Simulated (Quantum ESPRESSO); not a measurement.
# NiPS3: which magnetic order is lowest

Aim: find out which collinear order of NiPS3 costs least.

Main program and level: Quantum ESPRESSO 7.5; PBE with U = 6 eV on Ni d (ortho-atomic projectors); plane waves with GBRV 1.5 PBE potentials, no spin-orbit coupling.

**What experiment says.**

For NiPS3, monoclinic layered honeycomb (bulk crystal), “Spin wave Hamiltonian and anomalous scattering in NiPS3” (2023, arxiv:2302.07242) quotes earlier work: moment (static ordered moment per Ni) 1.05 μB [Literature value quoted in discussion; moment reduced by quantum fluctuations].

This is a report of a sequence of runs, with most program output left out.

## 1. Starting point

The structure is monoclinic, space group C2/m (No. 12). Conventional cell: a = 5.820 Å, b = 10.084 Å, c = 6.896 Å, α = 90.00°, β = 106.22°, γ = 90.00°. Nearest to Ni lie 6 S at 2.43 to 2.44 Å. P has 3 S at 2.06 Å and 1 P at 2.18 Å nearest. Nearest to S lie 1 P at 2.06 Å and 2 Ni at 2.43 to 2.44 Å. Nearest to S lie 1 P at 2.06 Å and 2 Ni at 2.44 Å. Farther neighbours and most contacts between anions are not listed.

The cell comes from Materials Project 2023-11-01, a database of computed structures, and need not be the stable phase.

## 2. Run 1 (ferro ++)

The signs are those of the starting moments on the seeded atoms, the atoms that are given a moment.

Input file pw.in:

```
&CONTROL
  calculation = 'scf'
  prefix = 'pwscf'
  outdir = './tmp'
  pseudo_dir = './pseudo'
  disk_io = 'nowf'
/
&SYSTEM
  ibrav = 0
  celldm(1) = 8
  nat = 10
  ntyp = 3
  ecutwfc = 40
  ecutrho = 280
  nbnd = 57
  occupations = 'smearing'
  smearing = 'fd'
  degauss = 0.00146997
  nspin = 2
  starting_magnetization(1) = 0.1111
  starting_magnetization(2) = 0
  starting_magnetization(3) = 0
/
&ELECTRONS
  conv_thr = 2d-08
  electron_maxstep = 150
  mixing_beta = 0.3
/
ATOMIC_SPECIES
Ni     58.6934 ni_pbe_v1.4.uspp.F.UPF
P      30.9738 p_pbe_v1.5.uspp.F.UPF
S      32.0600 s_pbe_v1.4.uspp.F.UPF
CELL_PARAMETERS alat
   0.6873347292854   -1.1910048505765    0.0000000000000
   0.6873347292854    1.1910048505765    0.0000000000000
  -0.4550299881378    0.0000000000000    1.5640861566726
ATOMIC_POSITIONS crystal
Ni      0.3331320000    0.6668680000    0.0000000000
Ni      0.6668680000    0.3331320000    0.0000000000
P       0.0552140000    0.0552140000    0.1648810000
P       0.9447860000    0.9447860000    0.8351190000
S       0.0762910000    0.4220480000    0.2292310000
S       0.5779520000    0.9237090000    0.7707690000
S       0.2695210000    0.2695210000    0.7706540000
S       0.7304790000    0.7304790000    0.2293460000
S       0.4220480000    0.0762910000    0.2292310000
S       0.9237090000    0.5779520000    0.7707690000
K_POINTS automatic
6 6 4 0 0 0
HUBBARD {ortho-atomic}
U Ni-3d 6.0000
```

Command:

```console
OMP_NUM_THREADS=1 mpirun -n 8 pw.x -nk 8 -in pw.in > pw.out
```

It took 2.2 min on 8 MPI ranks of Intel Xeon 6975P-C (Granite Rapids), shared host; peak memory 2 GiB.

Spin moment in the atom's sphere by atom:

```csv
atom,spin moment in the atom's sphere (μB)
Ni1,1.54
Ni2,1.54
P3,0.02
P4,0.02
S5,0.08
S6,0.08
S7,0.08
S8,0.08
S9,0.08
S10,0.08
```

This step gave:

- smearing term TS: 1.44e-14 eV
- magnetization: 4 μB
- absolute magnetization: 4.151 μB
- final state: ferromagnetic

Spin density in the ac plane of the conventional cell at fractional y = 0.000, with atoms of P and S within 0.2 Å of it.

Ten even steps from '0' (-0.33 × 1e-2 e/Å³) to '9' (4.70 × 1e-2 e/Å³), each cell a mean:
```
1111110000000011
1113653100001111
0026996200011111
0013555211112211
2123422111112343
2243000001112333
1222000001111111
1111000000001111
0100000000000000
1100000000000111
1111110000001111
2222111000001332
3432211101002432
2332211113354211
1111110014766300
1111100013797310
1110000001243111
1100000000011001
```
Columns run along a (5.8 Å), rows up along c (6.9 Å), edges of the conventional cell, whose origin can differ from the input's. Atoms in or near the plane, at fractional coordinates: P at (0.06, 0.16), P at (0.94, 0.84), S at (0.27, 0.77), S at (0.73, 0.23).

Valence density in the ac plane of the conventional cell at fractional y = 0.000, with atoms of P and S within 0.2 Å of it. It is the smooth field of the valence electrons, not physical close to the nuclei.

Ten even steps from '_' (0.0 e/Å³) to '@' (1.2 e/Å³), each cell a mean:
```
**==::....::....__________..==**
==++----++++==::________..--====
--****####%%##--..______::====@@
++##@@####**##::______..--==--==
++**%%**####++..______..::==--==
::--**%%%%**--__________..::::::
__..--====::____________________
____......______________________
________________________________
________________________________
______________________..::::..__
......______________::++##++--..
------::..________::**%%##%%++--
==--==--..______..==####**%%##**
++##----..______..++##****%%##**
====--::..______..==##%%**++++==
**++--..________..::----::::--++
##++::..________............--**
```
Columns run along a (5.8 Å), rows up along c (6.9 Å), edges of the conventional cell, whose origin can differ from the input's. Atoms in or near the plane, at fractional coordinates: P at (0.06, 0.16), P at (0.94, 0.84), S at (0.27, 0.77), S at (0.73, 0.23).

## 3. Run 2, typed as antiferro +−

Changes to pw.in since step 2:

```diff
@@ -11,6 +11,6 @@
   nat = 10
-  ntyp = 3
+  ntyp = 4
   ecutwfc = 40
   ecutrho = 280
-  nbnd = 57
+  nbnd = 55
   occupations = 'smearing'
@@ -20,4 +20,5 @@
   starting_magnetization(1) = 0.1111
-  starting_magnetization(2) = 0
+  starting_magnetization(2) = -0.1111
   starting_magnetization(3) = 0
+  starting_magnetization(4) = 0
 /
@@ -29,3 +30,4 @@
 ATOMIC_SPECIES
-Ni     58.6934 ni_pbe_v1.4.uspp.F.UPF
+Ni1    58.6934 ni_pbe_v1.4.uspp.F.UPF
+Ni2    58.6934 ni_pbe_v1.4.uspp.F.UPF
 P      30.9738 p_pbe_v1.5.uspp.F.UPF
@@ -37,4 +39,4 @@
 ATOMIC_POSITIONS crystal
-Ni      0.3331320000    0.6668680000    0.0000000000
-Ni      0.6668680000    0.3331320000    0.0000000000
+Ni1     0.3331320000    0.6668680000    0.0000000000
+Ni2     0.6668680000    0.3331320000    0.0000000000
 P       0.0552140000    0.0552140000    0.1648810000
@@ -50,2 +52,3 @@
 HUBBARD {ortho-atomic}
-U Ni-3d 6.0000
+U Ni1-3d 6.0000
+U Ni2-3d 6.0000
```

Elapsed: 1.9 min, on 8 MPI ranks; peak memory 2 GiB; 15 min of CPU time.

Spin moment in the atom's sphere by atom:

```csv
atom,spin moment in the atom's sphere (μB)
Ni1,1.52
Ni2,-1.52
P3,0.00
P4,0.00
S5,0.00
S6,0.00
S7,0.00
S8,0.00
S9,0.00
S10,0.00
```

Numbers from this step:

```yaml
smearing_term_ts: 0 eV
magnetization: 0 μB
absolute_magnetization: 3.67 μB
final_state: antiferromagnetic
```

Spin density in the ac plane of the conventional cell at fractional y = 0.000, with atoms of P and S within 0.2 Å of it.

Values in units of 1e-6 e/Å³, 18 rows by 16 columns, each cell a mean:
```
 0.3  0.1  0.1  0.1  0.2  0.3  0.3  0.2  0.1  0.0  0.1  0.1  0.0  0.0  0.1  0.3
 0.1  0.1  0.1  0.3  0.4  0.9  0.4  0.4  0.1  0.0  0.1  0.0  0.0  0.0  0.0  0.2
 0.1  0.1  0.1  0.2  0.3  1.2  0.8  0.5  0.1  0.1  0.0  0.0  0.0  0.0  0.0  0.2
 0.1  0.1  0.2  0.2  1.0  0.6  0.5  0.2  0.1  0.0  0.0  0.0  0.0 -0.1  0.0  0.1
 0.1  0.4  0.4  0.5  0.6  0.4  0.0  0.1  0.0  0.0  0.0  0.0 -0.1 -0.1 -0.2 -0.2
 0.1  0.7  0.5  0.9  0.0  0.2  0.1  0.0  0.0  0.0  0.0  0.0  0.0 -0.1 -0.2 -0.1
 0.1  0.2  0.6  0.3  0.2  0.2  0.1  0.0  0.0  0.0  0.0  0.0 -0.1  0.0 -0.1  0.0
 0.1  0.1  0.2  0.2  0.1  0.1  0.0  0.0  0.0  0.0  0.0  0.0  0.0  0.0  0.0  0.0
 0.0  0.1  0.1  0.1  0.0  0.0  0.0  0.0  0.0  0.0  0.0  0.0  0.0  0.0  0.0  0.0
 0.0  0.0  0.0  0.0  0.0  0.0  0.0  0.0  0.0  0.0  0.0  0.1  0.1  0.1  0.1  0.1
 0.0  0.0  0.0  0.0  0.0  0.0  0.0  0.0  0.0  0.0  0.1  0.2  0.2  0.3  0.2  0.1
 0.0 -0.1 -0.1 -0.1  0.0  0.0  0.0  0.0  0.0  0.0  0.1  0.4  0.1  0.8  0.5  0.2
 0.0 -0.2 -0.1  0.0 -0.2  0.0  0.0  0.0  0.0  0.0  0.1  0.2  0.4  0.7  0.7  0.3
 0.0 -0.1 -0.1  0.0 -0.1  0.0  0.0  0.1  0.1  0.2  0.1  1.0  0.7  0.3  0.2  0.2
 0.1  0.1  0.0  0.0  0.0  0.0  0.0  0.1  0.2  0.5  0.8  0.8  0.4  0.1  0.1  0.1
 0.1  0.1  0.0  0.0  0.0  0.1  0.1  0.1  0.2  0.6  1.1  0.8  0.2  0.2  0.1  0.1
 0.2  0.2  0.0  0.0  0.0  0.1  0.1  0.0  0.2  0.3  0.6  0.5  0.2  0.1  0.1  0.2
 0.3  0.2  0.1  0.0  0.1  0.1  0.1  0.1  0.1  0.3  0.2  0.2  0.1  0.1  0.1  0.2
```
Columns run along a (5.8 Å), rows up along c (6.9 Å), edges of the conventional cell, whose origin can differ from the input's. Atoms in or near the plane, at fractional coordinates: P at (0.06, 0.16), P at (0.94, 0.84), S at (0.27, 0.77), S at (0.73, 0.23).

Valence density in the ac plane of the conventional cell at fractional y = 0.000, with atoms of P and S within 0.2 Å of it. It is the smooth field of the valence electrons, not physical close to the nuclei.

Values in e/Å³, 18 rows by 16 columns, each cell a mean:
```
0.9 0.6 0.3 0.2 0.2 0.3 0.2 0.2 0.1 0.1 0.1 0.1 0.1 0.2 0.5 0.8
0.6 0.6 0.5 0.5 0.6 0.7 0.6 0.3 0.1 0.1 0.1 0.1 0.2 0.4 0.6 0.6
0.5 0.8 0.8 1.0 0.9 1.0 0.9 0.4 0.1 0.1 0.1 0.1 0.3 0.5 0.5 1.2
0.7 1.0 1.1 0.9 0.9 0.8 0.9 0.4 0.1 0.1 0.1 0.2 0.4 0.5 0.4 0.6
0.6 0.8 1.0 0.8 0.9 0.9 0.7 0.2 0.1 0.0 0.1 0.2 0.3 0.5 0.5 0.5
0.3 0.5 0.8 1.1 1.1 0.9 0.4 0.1 0.0 0.0 0.1 0.1 0.2 0.3 0.3 0.3
0.1 0.2 0.4 0.6 0.5 0.3 0.1 0.0 0.0 0.0 0.0 0.1 0.1 0.1 0.1 0.1
0.1 0.1 0.1 0.2 0.1 0.1 0.0 0.0 0.0 0.0 0.0 0.0 0.0 0.0 0.0 0.0
0.0 0.0 0.0 0.1 0.0 0.0 0.0 0.0 0.0 0.0 0.0 0.0 0.0 0.0 0.0 0.0
0.0 0.0 0.0 0.0 0.0 0.0 0.0 0.0 0.0 0.0 0.0 0.1 0.1 0.1 0.1 0.0
0.1 0.1 0.1 0.0 0.0 0.0 0.0 0.0 0.0 0.0 0.1 0.2 0.3 0.3 0.2 0.1
0.2 0.2 0.2 0.1 0.1 0.1 0.0 0.0 0.0 0.1 0.4 0.7 0.9 0.7 0.4 0.2
0.4 0.4 0.4 0.3 0.2 0.1 0.0 0.0 0.1 0.3 0.8 1.0 0.9 1.0 0.7 0.5
0.6 0.4 0.5 0.5 0.2 0.1 0.1 0.1 0.2 0.6 0.9 0.9 0.8 1.0 1.0 0.8
0.7 1.0 0.4 0.5 0.2 0.1 0.1 0.1 0.2 0.7 0.9 0.8 0.8 1.1 1.0 0.8
0.6 0.6 0.5 0.4 0.1 0.1 0.1 0.1 0.2 0.6 1.0 1.0 0.9 0.7 0.7 0.6
0.8 0.7 0.5 0.2 0.1 0.1 0.1 0.1 0.2 0.3 0.5 0.5 0.4 0.3 0.5 0.7
0.9 0.6 0.3 0.1 0.1 0.1 0.1 0.1 0.1 0.2 0.2 0.2 0.1 0.2 0.4 0.7
```
Columns run along a (5.8 Å), rows up along c (6.9 Å), edges of the conventional cell, whose origin can differ from the input's. Atoms in or near the plane, at fractional coordinates: P at (0.06, 0.16), P at (0.94, 0.84), S at (0.27, 0.77), S at (0.73, 0.23).

## 4. Run 3 (antiferro q=(0,1/2,0) +−−+)

This order needs a doubled cell of 20 atoms. The wavevector q is in fractions of the reciprocal vectors of the crystal's primitive cell, as the cells of these inputs are built from it; moments change sign between cells as cos(2π q·R).

Input file pw.in:

```
&CONTROL
  calculation = 'scf'
  prefix = 'pwscf'
  outdir = './tmp'
  pseudo_dir = './pseudo'
  disk_io = 'nowf'
/
&SYSTEM
  ibrav = 0
  celldm(1) = 8
  nat = 20
  ntyp = 4
  ecutwfc = 40
  ecutrho = 280
  nbnd = 105
  occupations = 'smearing'
  smearing = 'fd'
  degauss = 0.00146997
  nspin = 2
  starting_magnetization(1) = 0.1111
  starting_magnetization(2) = -0.1111
  starting_magnetization(3) = 0
  starting_magnetization(4) = 0
/
&ELECTRONS
  conv_thr = 4d-08
  electron_maxstep = 150
  mixing_beta = 0.3
/
ATOMIC_SPECIES
Ni1    58.6934 ni_pbe_v1.4.uspp.F.UPF
Ni2    58.6934 ni_pbe_v1.4.uspp.F.UPF
P      30.9738 p_pbe_v1.5.uspp.F.UPF
S      32.0600 s_pbe_v1.4.uspp.F.UPF
CELL_PARAMETERS alat
   0.6873347292854   -1.1910048505765    0.0000000000000
   1.3746694585707    2.3820097011529    0.0000000000000
  -0.4550299881378    0.0000000000000    1.5640861566726
ATOMIC_POSITIONS crystal
Ni1     0.3331320000    0.3334340000    0.0000000000
Ni2     0.3331320000    0.8334340000    0.0000000000
Ni2     0.6668680000    0.1665660000    0.0000000000
Ni1     0.6668680000    0.6665660000    0.0000000000
P       0.0552140000    0.0276070000    0.1648810000
P       0.0552140000    0.5276070000    0.1648810000
P       0.9447860000    0.4723930000    0.8351190000
P       0.9447860000    0.9723930000    0.8351190000
S       0.0762910000    0.2110240000    0.2292310000
S       0.0762910000    0.7110240000    0.2292310000
S       0.5779520000    0.4618545000    0.7707690000
S       0.5779520000    0.9618545000    0.7707690000
S       0.2695210000    0.1347605000    0.7706540000
S       0.2695210000    0.6347605000    0.7706540000
S       0.7304790000    0.3652395000    0.2293460000
S       0.7304790000    0.8652395000    0.2293460000
S       0.4220480000    0.0381455000    0.2292310000
S       0.4220480000    0.5381455000    0.2292310000
S       0.9237090000    0.2889760000    0.7707690000
S       0.9237090000    0.7889760000    0.7707690000
K_POINTS automatic
6 3 4 0 0 0
HUBBARD {ortho-atomic}
U Ni1-3d 6.0000
U Ni2-3d 6.0000
```

Run time: 8.1 min. Hardware: 8 MPI ranks; peak memory 4.7 GiB; 61 min of CPU time.

Spin moment in the atom's sphere by atom:

```csv
atom,spin moment in the atom's sphere (μB)
Ni1,1.54
Ni2,-1.54
Ni3,-1.54
Ni4,1.54
P5,0.00
P6,0.00
P7,0.00
P8,0.00
S9,0.00
S10,0.00
S11,0.07
S12,-0.07
S13,0.00
S14,0.00
S15,0.00
S16,0.00
S17,-0.07
S18,0.07
S19,0.00
S20,0.00
```

Numbers from this step:

| Item | Value |
| --- | --- |
| smearing term TS | 4.41e-15 eV |
| magnetization | 0 μB |
| absolute magnetization | 7.718 μB |
| final state | antiferromagnetic |

## 5. Run 4, typed as antiferro q=(0,1/2,0) +−+−

The cell is doubled to 20 atoms to hold this order.

Changes to pw.in since step 4:

```diff
@@ -41,4 +41,4 @@
 Ni2     0.3331320000    0.8334340000    0.0000000000
-Ni2     0.6668680000    0.1665660000    0.0000000000
-Ni1     0.6668680000    0.6665660000    0.0000000000
+Ni1     0.6668680000    0.1665660000    0.0000000000
+Ni2     0.6668680000    0.6665660000    0.0000000000
 P       0.0552140000    0.0276070000    0.1648810000
```

Wall time 8.3 min (8 MPI ranks); peak memory 4.7 GiB.

Numbers from this step:

| Property | Result |
| --- | --- |
| smearing term TS | 0 eV |
| magnetization | 0 μB |
| absolute magnetization | 7.617 μB |
| final state | antiferromagnetic |
| largest moment | 1.512 μB |

## 6. Ranking

An order is kept where moments of 0.15 μB or more survive with the typed signs; meshes match where a doubled cell samples the same k points as the first cell.

Orders:

```csv
start,final state,typed order kept,energy over the lowest (meV a seeded atom),largest site moment (μB),net moment (μB a cell of the first run),mesh matched,CPU time (s)
ferro ++,ferromagnetic,yes,33.07,1.536,4,yes,1012
antiferro +-,antiferromagnetic,yes,4.868,1.517,0,yes,907.7
"antiferro q=(0,1/2,0) +--+",antiferromagnetic,yes,38.48,1.539,0,yes,3674
"antiferro q=(0,1/2,0) +-+-",antiferromagnetic,yes,0,1.512,0,yes,3949
```

## 7. Occupations of the corrected shells in the lowest state

Occupations of the Hubbard shells:

```csv
block,type,shell,spin,electrons,occupation numbers
1,Ni1,3d,up,4.949,0.988 0.989 0.990 0.991 0.991
1,Ni1,3d,down,3.448,0.248 0.252 0.981 0.981 0.985
2,Ni2,3d,up,3.448,0.248 0.252 0.981 0.981 0.985
2,Ni2,3d,down,4.949,0.988 0.989 0.990 0.991 0.991
3,Ni1,3d,up,4.949,0.988 0.989 0.990 0.991 0.991
3,Ni1,3d,down,3.448,0.248 0.252 0.981 0.981 0.985
4,Ni2,3d,up,3.448,0.248 0.252 0.981 0.981 0.985
4,Ni2,3d,down,4.949,0.988 0.989 0.990 0.991 0.991
```

## 8. Outcome

| Item | Value |
| --- | --- |
| lowest state found | antiferromagnetic (from antiferro q=(0,1/2,0) +-+-) |
| largest site moment | 1.51 μB |
| next state with moments | antiferromagnetic, 4.87 meV a seeded atom higher |

In words: Only these 4 starts were compared; other wavevectors, canted and longer-period orders were not. A computed site moment is spin alone and hangs on the region that is counted: the program's spheres do not touch and miss the tail of the moment. Measured moments hold any orbital part as well, and belong to the order of the sample, which need not be the order of this run.

Calculation against experiment:

```
        quantity  measured   in the sphere  projected shell
moment (Ni) (μB)      1.05  1.51 (+44.0 %)   1.50 (+43.0 %)
```

Measured values from arxiv:2302.07242 (2023).

Verdict: For the moment, of the levels listed nearest comes projected shell (+43.0 %) and farthest in the sphere (+44.0 %). No cell relaxation is part of this session.

[Logs and program files are shortened in this print: banners, set-up blocks, solver, clock and traceback lines can be left out without a mark of their own.]

[Logs are printed without paths, hosts, clocks, repeated set-up lines and the standing remarks that a program may print on its own settings, such as how far it seeks lower states.]

[Hosts, paths, dates, database ids (printed as entryN), source tags and the programs' standing remarks are cut or masked in the printed files.]

[Where a cell is said to come from a database of computed structures, the database is the Materials Project.]
